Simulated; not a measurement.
# Collinear magnetic orders of Gd2SeO2

A self-consistent run ends on one state, which hangs on the start. Several orders of Gd2SeO2 are therefore started and their energies compared.

Program: an electronic-structure code. Level of theory: PBEsol with U = 6 eV on Gd f; plane-wave spin-polarised DFT, collinear, default PAW files, self-consistent single point. Results are calculated unless marked as measured.

### 1. The structure

Symmetry: P-3m1, No. 164, trigonal system. Conventional cell: a = 3.873 Å, b = 3.873 Å, c = 6.854 Å, α = 90.00°, β = 90.00°, γ = 120.00°. Nearest to Gd lie 4 O at 2.26 to 2.32 Å and 3 Se at 2.99 Å. Nearest to Se lie 6 Gd at 2.99 Å. O has 4 Gd at 2.26 to 2.32 Å nearest. Farther neighbours and most contacts between anions are not listed.

Coordinates:

```cif
data_structure
_symmetry_space_group_name_H-M 'P 1'
_symmetry_Int_Tables_number 1
_cell_length_a 3.8730
_cell_length_b 3.8730
_cell_length_c 6.8540
_cell_angle_alpha 90.000
_cell_angle_beta 90.000
_cell_angle_gamma 120.000
_cell_volume 89.04
loop_
_atom_site_label
_atom_site_type_symbol
_atom_site_fract_x
_atom_site_fract_y
_atom_site_fract_z
_atom_site_occupancy
Gd1 Gd 0.33333 0.66667 0.29000 1
Gd2 Gd 0.66667 0.33333 0.71000 1
Se3 Se 0.00000 0.00000 0.00000 1
O4 O 0.33333 0.66667 0.62000 1
O5 O 0.66667 0.33333 0.38000 1
```

### 2. Start 1: ferro ++

The first start has every moment pointing the same way.

input.yaml reads:

```yaml
crystal:
  lattice:
    - [3.873, 0.0, 0.0]
    - [-1.9365, 3.3541163889, 0.0]
    - [0.0, 0.0, 6.854]
  atoms:
    - { symbol: Gd, position: [0.3333333333, 0.6666666667, 0.29], spin: 7.0 }
    - { symbol: Gd, position: [0.6666666667, 0.3333333333, 0.71], spin: 7.0 }
    - { symbol: Se, position: [0.0, 0.0, 0.0] }
    - { symbol: O, position: [0.3333333333, 0.6666666667, 0.62] }
    - { symbol: O, position: [0.6666666667, 0.3333333333, 0.38] }
magnetization:
  spin_polarized: true
kpoints:
  mp_grid: { grid: [8, 8, 4] }
hamiltonian:
  xc: pbesol
  hubbard:
    sites: [{ species: Gd, l: f, u_eff: 6.0 }]
    projectors: ortho-atomic
scf:
  occupations: { method: fermi_dirac, width: 0.05 }
  lower_state_search: "off"
checkpoint:
  write: ground.run
  compress: false
  write_wavefunctions: false
  write_every: 100000
```

Command:

```console
$ dft run input.yaml --threads 4 --pin off --max-ram 8192MiB --backend cpu --events-out ev --progress --plain --runs-dir out
```

Numbers of over 12 decimals in the logs are rounded to 6 here.

The log of the run:

```text
Engine: dft, aarch64-unknown-linux-gnu
Pseudopotentials: kind: paw
Pseudopotential: Gd, paw, valence charge 18, recommended cutoff 420 eV (normal), Gd.paw
Pseudopotential: Se, paw, valence charge 16, recommended cutoff 420 eV (normal), Se.paw
Pseudopotential: O, paw, valence charge 6, recommended cutoff 420 eV (normal), O.paw
Functional definition: PBEsol
  exchange = pbesol_x
  correlation = pbesol_c
Crystal: 5 atoms, lattice volume = 89.037 Å³
Basis set: ecut = 420 eV, 1775 PW (Γ)
Bands: 47, of which v1, the nominal top of the filled ones, is band 32 counted from 1 (31 counted from 0)
Symmetry: 12 space group operations
Space group: P-3m1 (ITA 164), of the structure as read, at distance tolerance 4.5e-5 Å
Magnetic group: BNS 164.85 (UNI 1315), of the structure as read, at distance tolerance 4.5e-5 Å
k-points: 35 of 256
Non-local potential: Gd, projectors of the file, l = 0: 3, l = 1: 2, l = 2: 2, l = 3: 3
Non-local potential: Se, projectors of the file, l = 0: 2, l = 1: 2, l = 2: 3, l = 3: 1
Non-local potential: O, projectors of the file, l = 0: 2, l = 1: 2, l = 2: 1
PAW form: soft (Blöchl's): semilocal exchange-correlation on the pseudo side does not see the compensation charge
PAW frozen core: Gd, regenerated for the run's functional, and the local potential with it (the file was generated under x = pbe(κ = 0.804, μ = 0.219515), c = pbe(β = 0.066725))
PAW frozen core: Se, regenerated for the run's functional, and the local potential with it (the file was generated under x = pbe(κ = 0.804, μ = 0.219515), c = pbe(β = 0.066725))
PAW frozen core: O, regenerated for the run's functional, and the local potential with it (the file was generated under x = pbe(κ = 0.804, μ = 0.219515), c = pbe(β = 0.066725))
PAW one-centre angular grid: Gd, 590 points (default); XC on 64 Gauss nodes
PAW one-centre angular grid: Se, 590 points (default); XC on 64 Gauss nodes
PAW one-centre angular grid: O, 110 points (default); XC on 64 Gauss nodes
Initial density: superposition of atomic densities (chi_scale 0.1, normalization cell, long waves kept (reshape's long-wave potential 0.22 eV rms))
Starting moments: Σ|m| = 14 μB on 2 of 5 sites
Initial wavefunctions: pseudopotential atomic-orbital guess
Functional: x = pbesol(κ = 0.804, μ = 0.123457), c = pbesol(β = 0.046)
SCF iter   1: F=—  HF=-25005.762263 eV  |F-HF|=—  |Δ(HF+E_count)|=         —  Δρ=2.42e-1 (↑2.24e-1 ↓2.42e-1)  dr2=4.19e0  dr2_m=4.31e1  M=14.000 μB ∫|m|=14.727 μB  β_m=1.00  ethr=3.10e-3  ⟨swp⟩=5.6  Hψ=11327  notcnv=0  defer=1
preconditioner: auto → Resta (q_TF=auto, 2.582 Å⁻¹)  ε∞=5.4  [insulator: Δε(μ)=1.954 eV  Ē_g=13.288 eV  σ=0.050 eV  W_gap=1.00  n_scr=22 (ndim 8)  ℏωp=27.8 eV  f_vac=0.000  D(μ)=0.00/eV (n_scr^D=0)  ε∞_Penn≈5.4]
spin=Collinear: Resta preconditioning applied to the charge; magnetization (m = ρ↑ − ρ↓) channel mixes plain (no charge-response kernel on spin).
SCF iter   2: F=—  HF=-24998.655600 eV  |F-HF|=—  |Δ(HF+E_count)|=    7.11e0  Δρ=3.03e-2 (↑2.21e-2 ↓3.03e-2)  dr2=1.08e0  dr2_m=2.58e-1  M=14.000 μB ∫|m|=14.400 μB  β_m=1.00  ethr=3.10e-3  ⟨swp⟩=2.7  Hψ=6856  notcnv=0  defer=338
SCF iter   3: F=—  HF=-25004.759021 eV  |F-HF|=—  |Δ(HF+E_count)|=    6.10e0  Δρ=1.19e-2 (↑1.19e-2 ↓9.36e-3)  dr2=3.98e-1  dr2_m=5.05e-3  M=14.000 μB ∫|m|=14.286 μB  β_m=1.00  ethr=1.69e-3  ⟨swp⟩=3.3  Hψ=5510  notcnv=0  defer=338
SCF iter   4: F=—  HF=-25008.468987 eV  |F-HF|=—  |Δ(HF+E_count)|=    3.71e0  Δρ=3.89e-3 (↑3.89e-3 ↓2.67e-3)  dr2=4.64e-2  dr2_m=2.16e-3  M=14.000 μB ∫|m|=14.265 μB  β_m=0.30  ethr=6.23e-4  ⟨swp⟩=3.4  Hψ=7316  notcnv=0  defer=268
SCF iter   5: F=—  HF=-25010.164660 eV  |F-HF|=—  |Δ(HF+E_count)|=    1.70e0  Δρ=3.40e-3 (↑3.40e-3 ↓2.68e-3)  dr2=1.97e-2  dr2_m=3.03e-3  M=14.000 μB ∫|m|=14.260 μB  β_m=0.30  ethr=7.25e-5  ⟨swp⟩=2.6  Hψ=6232  notcnv=0  defer=266
Mixer restart at iter 5: flushing history
spin-set hold released at iteration 5 (site moments contracting): the magnetisation degrees of freedom join the quasi-Newton model from the next iteration; the mixer history was flushed
SCF iter   6: F=—  HF=-25010.966202 eV  |F-HF|=—  |Δ(HF+E_count)|=   8.02e-1  Δρ=2.75e-3 (↑2.75e-3 ↓2.61e-3)  dr2=1.22e-2  dr2_m=3.18e-3  M=14.000 μB ∫|m|=14.256 μB  β_m=0.65  ethr=3.08e-5  ⟨swp⟩=2.7  Hψ=5742  notcnv=0  defer=266
SCF iter   7: F=—  HF=-25011.757282 eV  |F-HF|=—  |Δ(HF+E_count)|=   7.91e-1  Δρ=1.75e-3 (↑1.75e-3 ↓8.11e-4)  dr2=2.22e-3  dr2_m=1.17e-3  M=14.000 μB ∫|m|=14.250 μB  β_m=0.66  ethr=1.91e-5  ⟨swp⟩=3.3  Hψ=6815  notcnv=0  defer=266
SCF iter   8: F=—  HF=-25011.757199 eV  |F-HF|=—  |Δ(HF+E_count)|=   8.25e-5  Δρ=5.34e-4 (↑3.87e-4 ↓5.34e-4)  dr2=7.36e-4  dr2_m=9.64e-5  M=14.000 μB ∫|m|=14.252 μB  β_m=0.70  ethr=3.47e-6  ⟨swp⟩=2.5  Hψ=6011  notcnv=0  defer=263
SCF iter   9: F=—  HF=-25011.757398 eV  |F-HF|=—  |Δ(HF+E_count)|=   1.99e-4  Δρ=3.14e-4 (↑3.14e-4 ↓2.18e-4)  dr2=3.11e-4  dr2_m=2.42e-5  M=14.000 μB ∫|m|=14.253 μB  β_m=0.80  ethr=1.15e-6  ⟨swp⟩=2.1  Hψ=5125  notcnv=0  defer=259
SCF iter  10: F=—  HF=-25011.757499 eV  |F-HF|=—  |Δ(HF+E_count)|=   1.01e-4  Δρ=1.84e-4 (↑1.84e-4 ↓1.53e-4)  dr2=1.08e-4  dr2_m=3.66e-6  M=14.000 μB ∫|m|=14.253 μB  β_m=0.77  ethr=4.86e-7  ⟨swp⟩=2.0  Hψ=4198  notcnv=0  defer=259
SCF iter  11: F=—  HF=-25011.757518 eV  |F-HF|=—  |Δ(HF+E_count)|=   1.96e-5  Δρ=6.58e-5 (↑6.36e-5 ↓6.58e-5)  dr2=2.13e-5  dr2_m=2.43e-8  M=14.000 μB ∫|m|=14.253 μB  β_m=0.79  ethr=1.69e-7  ⟨swp⟩=2.0  Hψ=4388  notcnv=0  defer=259
SCF iter  12: F=—  HF=-25011.757523 eV  |F-HF|=—  |Δ(HF+E_count)|=   5.08e-6  Δρ=1.02e-5 (↑1.02e-5 ↓9.20e-6)  dr2=5.34e-7  dr2_m=2.24e-9  M=14.000 μB ∫|m|=14.254 μB  β_m=0.86  ethr=3.33e-8  ⟨swp⟩=2.1  Hψ=4561  notcnv=0  defer=259
iter 13 met the thresholds in force, and the SCF goes on: an eigenvalue changes by 0.79 meV, over its tolerance of 0.50 meV (output.eigenvalues, Limitations)
SCF iter  13: F=-25011.757523 eV  HF=-25011.757523 eV  |F-HF|=8.73e-9  |Δ(HF+E_count)|=   1.82e-7  Δρ=1.55e-6 (↑1.55e-6 ↓1.53e-6)  dr2=1.03e-8  dr2_m=3.22e-10  M=14.000 μB ∫|m|=14.254 μB  β_m=0.81  ethr=1.56e-10  ⟨swp⟩=2.0  Hψ=9343  notcnv=0
SCF iter  14: F=-25011.757523 eV  HF=-25011.757523 eV  |F-HF|=7.28e-12  |Δ(HF+E_count)|=  5.09e-11  Δρ=8.14e-7 (↑5.76e-7 ↓8.14e-7)  dr2=1.05e-9  dr2_m=1.12e-10  M=14.000 μB ∫|m|=14.254 μB  ethr=1.62e-11  ⟨swp⟩=2.0  Hψ=9173  notcnv=0
SCF 1 converged in 14 iterations: F = -25011.757523 eV  dr2 = 1.05e-9
  greatest PAW one-centre occupation: 1.000 electrons in one spin orbital (limit 2), on the Se atom at site 2 (counted from 0), in its partial waves of l = 2
SCF converged after 14 iterations
an eigenvalue changed by more than its tolerance at an iteration that met the thresholds in force, so the SCF went on 1 time: the last check found none over its tolerance
Magnetization: 14.0000 μB (39.0000 up, 25.0000 down)
Absolute magnetization: 14.2514 μB (∫|ρ↑−ρ↓|, with the PAW one-centre terms)
Spin contamination: 0.0165 ħ² per cell (⟨S²⟩ above its minimum at these occupations)
Per-site moments (μB) at R_I (Å): [(6.840104, 0.93300075), (6.840104, 0.93300075), (-0.036399, 1.234115), (-0.040532, 0.93300075), (-0.040532, 0.93300075)]
Free energy (F): -25011.757523 eV
Harris-Foulkes:  -25011.757523 eV  (|F-HF|=7.28e-12)
Internal energy: -25011.757523 eV  (E = F + TS)
E sigma→0 (E₀):  -25011.757523 eV
Fermi energy:    12.962770 eV
--- Per-component energies (eV) ---
  E_band       = -348.906154
  E_kinetic    = 1282.662161
  E_local      = -6702.346426  (includes V_loc(G=0)·N_el)
  E_nonlocal   = 79.680109
  E_hartree    = 2944.984959
  E_xc         = -718.342716
  E_vxc        = -797.711277  (∫ρ·V_xc dr)
  E_hubbard    = 0.395250  (on-site DFT+U / exact-exchange correction)
  E_vhub       = -41.512020  (the Hubbard potential's part of the band-sum identity)
  E_paw        = -14862.258328  (= ΣΔE_a)
  E_vpaw       = -59.652981  (= ΣTr[D̂ρ^β])
  E_aug_tail   = 0.004349  (compensation charges beyond the density's cutoff)
  E_ewald      = -7038.938249
  E_core_change = 2.401368  (= ΣΔE_core)
  E_smearing   = -0.000000  (= −TS)
  E_closure    = 0.000000  (closes the sum)
  Σ components = -25011.757523   (vs F -25011.757523, Δ=0.00e0)
Occupation matrices written to <dir>
```

The job ended after 6 s (4 threads of Arm Neoverse V2, shared host; peak memory 0.6 GiB).

Site moment by atom:

| atom | site moment (μB) |
| --- | --- |
| Gd1 | 6.84 |
| Gd2 | 6.84 |
| Se3 | -0.04 |
| O4 | -0.04 |
| O5 | -0.04 |

The run ends ferromagnetic, with moments up to 6.84 μB.

### 3. Start 2: antiferro +−

Opposed moments come next; the k mesh has the same density, so that energies compare.

Edit input.yaml of step 2 so:

```diff
@@ -7,3 +7,3 @@
     - { symbol: Gd, position: [0.3333333333, 0.6666666667, 0.29], spin: 7.0 }
-    - { symbol: Gd, position: [0.6666666667, 0.3333333333, 0.71], spin: 7.0 }
+    - { symbol: Gd, position: [0.6666666667, 0.3333333333, 0.71], spin: -7.0 }
     - { symbol: Se, position: [0.0, 0.0, 0.0] }
```

The log of the run:

```text
[...]
Crystal: 5 atoms, lattice volume = 89.037 Å³
Basis set: ecut = 420 eV, 1775 PW (Γ)
Bands: 47, of which v1, the nominal top of the filled ones, is band 32 counted from 1 (31 counted from 0)
Symmetry: 6 space group operations
[...]
k-points: 35 of 256 (time reversal used)
[...]
Starting moments: Σ|m| = 14 μB on 2 of 5 sites
Starting magnetic order: antiferromagnet; an inversion exchanges its spin sublattices: spin-degenerate at every k-point
[...]
SCF iter   1: F=—  HF=-25006.018188 eV  |F-HF|=—  |Δ(HF+E_count)|=         —  Δρ=2.33e-1 (↑2.33e-1 ↓2.33e-1)  dr2=4.23e0  dr2_m=4.32e1  M=0.000 μB ∫|m|=14.720 μB  β_m=1.00  ethr=3.10e-3  ⟨swp⟩=5.7  Hψ=11573  notcnv=0  defer=6
[...]
SCF iter  13: F=-25011.763389 eV  HF=-25011.763389 eV  |F-HF|=3.25e-9  |Δ(HF+E_count)|=   2.23e-7  Δρ=1.58e-6 (↑1.58e-6 ↓1.58e-6)  dr2=1.01e-8  dr2_m=3.63e-10  M=0.000 μB ∫|m|=14.240 μB  ethr=1.56e-10  ⟨swp⟩=2.3  Hψ=9184  notcnv=0
SCF 1 converged in 13 iterations: F = -25011.763389 eV  dr2 = 1.01e-8
[...]
SCF converged after 13 iterations
Magnetization: 0.0000 μB (32.0000 up, 32.0000 down)
Absolute magnetization: 14.2410 μB (∫|ρ↑−ρ↓|, with the PAW one-centre terms)
[...]
Per-site moments (μB) at R_I (Å): [(6.843379, 0.93300075), (-6.843379, 0.93300075), (4.216465589417429e-9, 1.234115), (0.020812, 0.93300075), (-0.020812, 0.93300075)]
Free energy (F): -25011.763389 eV
[...]
Internal energy: -25011.763389 eV  (E = F + TS)
E sigma→0 (E₀):  -25011.763389 eV
Fermi energy:    13.019811 eV
[...]
Occupation matrices written to <dir>
```

Run time: 8.3 s. Hardware: 4 threads; peak memory 0.58 GiB.

Site moment by atom:

| atom | site moment (μB) |
| --- | --- |
| Gd1 | 6.84 |
| Gd2 | -6.84 |
| Se3 | 0.00 |
| O4 | 0.02 |
| O5 | -0.02 |

The run ends antiferromagnetic, with moments up to 6.84 μB, 1.17 meV an atom below the first run in free energy.

### 4. Run 3 (antiferro q=(0,1/2,0) +−−+)

Wavevectors q are in fractions of the reciprocal vectors of the first cell as typed.

This order needs a doubled cell of 10 atoms.

input.yaml, the sections that differ from step 3:

```yaml
crystal:
  lattice:
    - [3.873, 0.0, 0.0]
    - [-3.873, 6.7082327778, 0.0]
    - [0.0, 0.0, 6.854]
  atoms:
    - { symbol: Gd, position: [0.3333333333, 0.3333333334, 0.29], spin: 7.0 }
    - { symbol: Gd, position: [0.3333333333, 0.8333333333, 0.29], spin: -7.0 }
    - { symbol: Gd, position: [0.6666666667, 0.1666666666, 0.71], spin: -7.0 }
    - { symbol: Gd, position: [0.6666666667, 0.6666666666, 0.71], spin: 7.0 }
    - { symbol: Se, position: [0.0, 0.0, 0.0] }
    - { symbol: Se, position: [0.0, 0.5, 0.0] }
    - { symbol: O, position: [0.3333333333, 0.3333333334, 0.62] }
    - { symbol: O, position: [0.3333333333, 0.8333333333, 0.62] }
    - { symbol: O, position: [0.6666666667, 0.1666666666, 0.38] }
    - { symbol: O, position: [0.6666666667, 0.6666666666, 0.38] }
kpoints:
  mp_grid: { grid: [8, 4, 4] }
# magnetization, hamiltonian, scf, checkpoint: as in step 3
```

The log of the run:

```text
[...]
Crystal: 10 atoms, lattice volume = 178.074 Å³
Basis set: ecut = 420 eV, 3509 PW (Γ)
Bands: 94, of which v1, the nominal top of the filled ones, is band 64 counted from 1 (63 counted from 0)
Symmetry: 4 space group operations
[...]
k-points: 46 of 128
[...]
Starting moments: Σ|m| = 28 μB on 4 of 10 sites
[...]
Free energy (F): -50023.522638 eV
[...]
Internal energy: -50023.522638 eV  (E = F + TS)
E sigma→0 (E₀):  -50023.522638 eV
Fermi energy:    13.018330 eV
[...]
Occupation matrices written to <dir>
[key lines of the parts left out:]
SCF converged after 14 iterations
Magnetization: 0.0000 μB (64.0000 up, 64.0000 down)
```

Wall time 38 s (4 threads); peak memory 1.7 GiB.

Site moment by atom:

| atom | site moment (μB) |
| --- | --- |
| Gd1 | 6.84 |
| Gd2 | -6.84 |
| Gd3 | -6.84 |
| Gd4 | 6.84 |
| Se5 | 0.01 |
| Se6 | -0.01 |
| O7 | 0.00 |
| O8 | 0.00 |
| O9 | 0.00 |
| O10 | 0.00 |

The run ends antiferromagnetic, with moments up to 6.84 μB, 0.759 meV an atom below the first run in free energy.

[end of part 1 of 2]

[Logs and program files are shortened in this print: banners, set-up blocks, solver, clock and traceback lines can be left out without a mark of their own.]

[Logs are printed without paths, hosts, clocks, repeated set-up lines and the standing remarks that a program may print on its own settings, such as how far it seeks lower states.]

[Hosts, paths, dates, database ids (printed as entryN), source tags and the programs' standing remarks are cut or masked in the printed files.]

[Where a cell is said to come from a database of computed structures, the database is the Materials Project.]
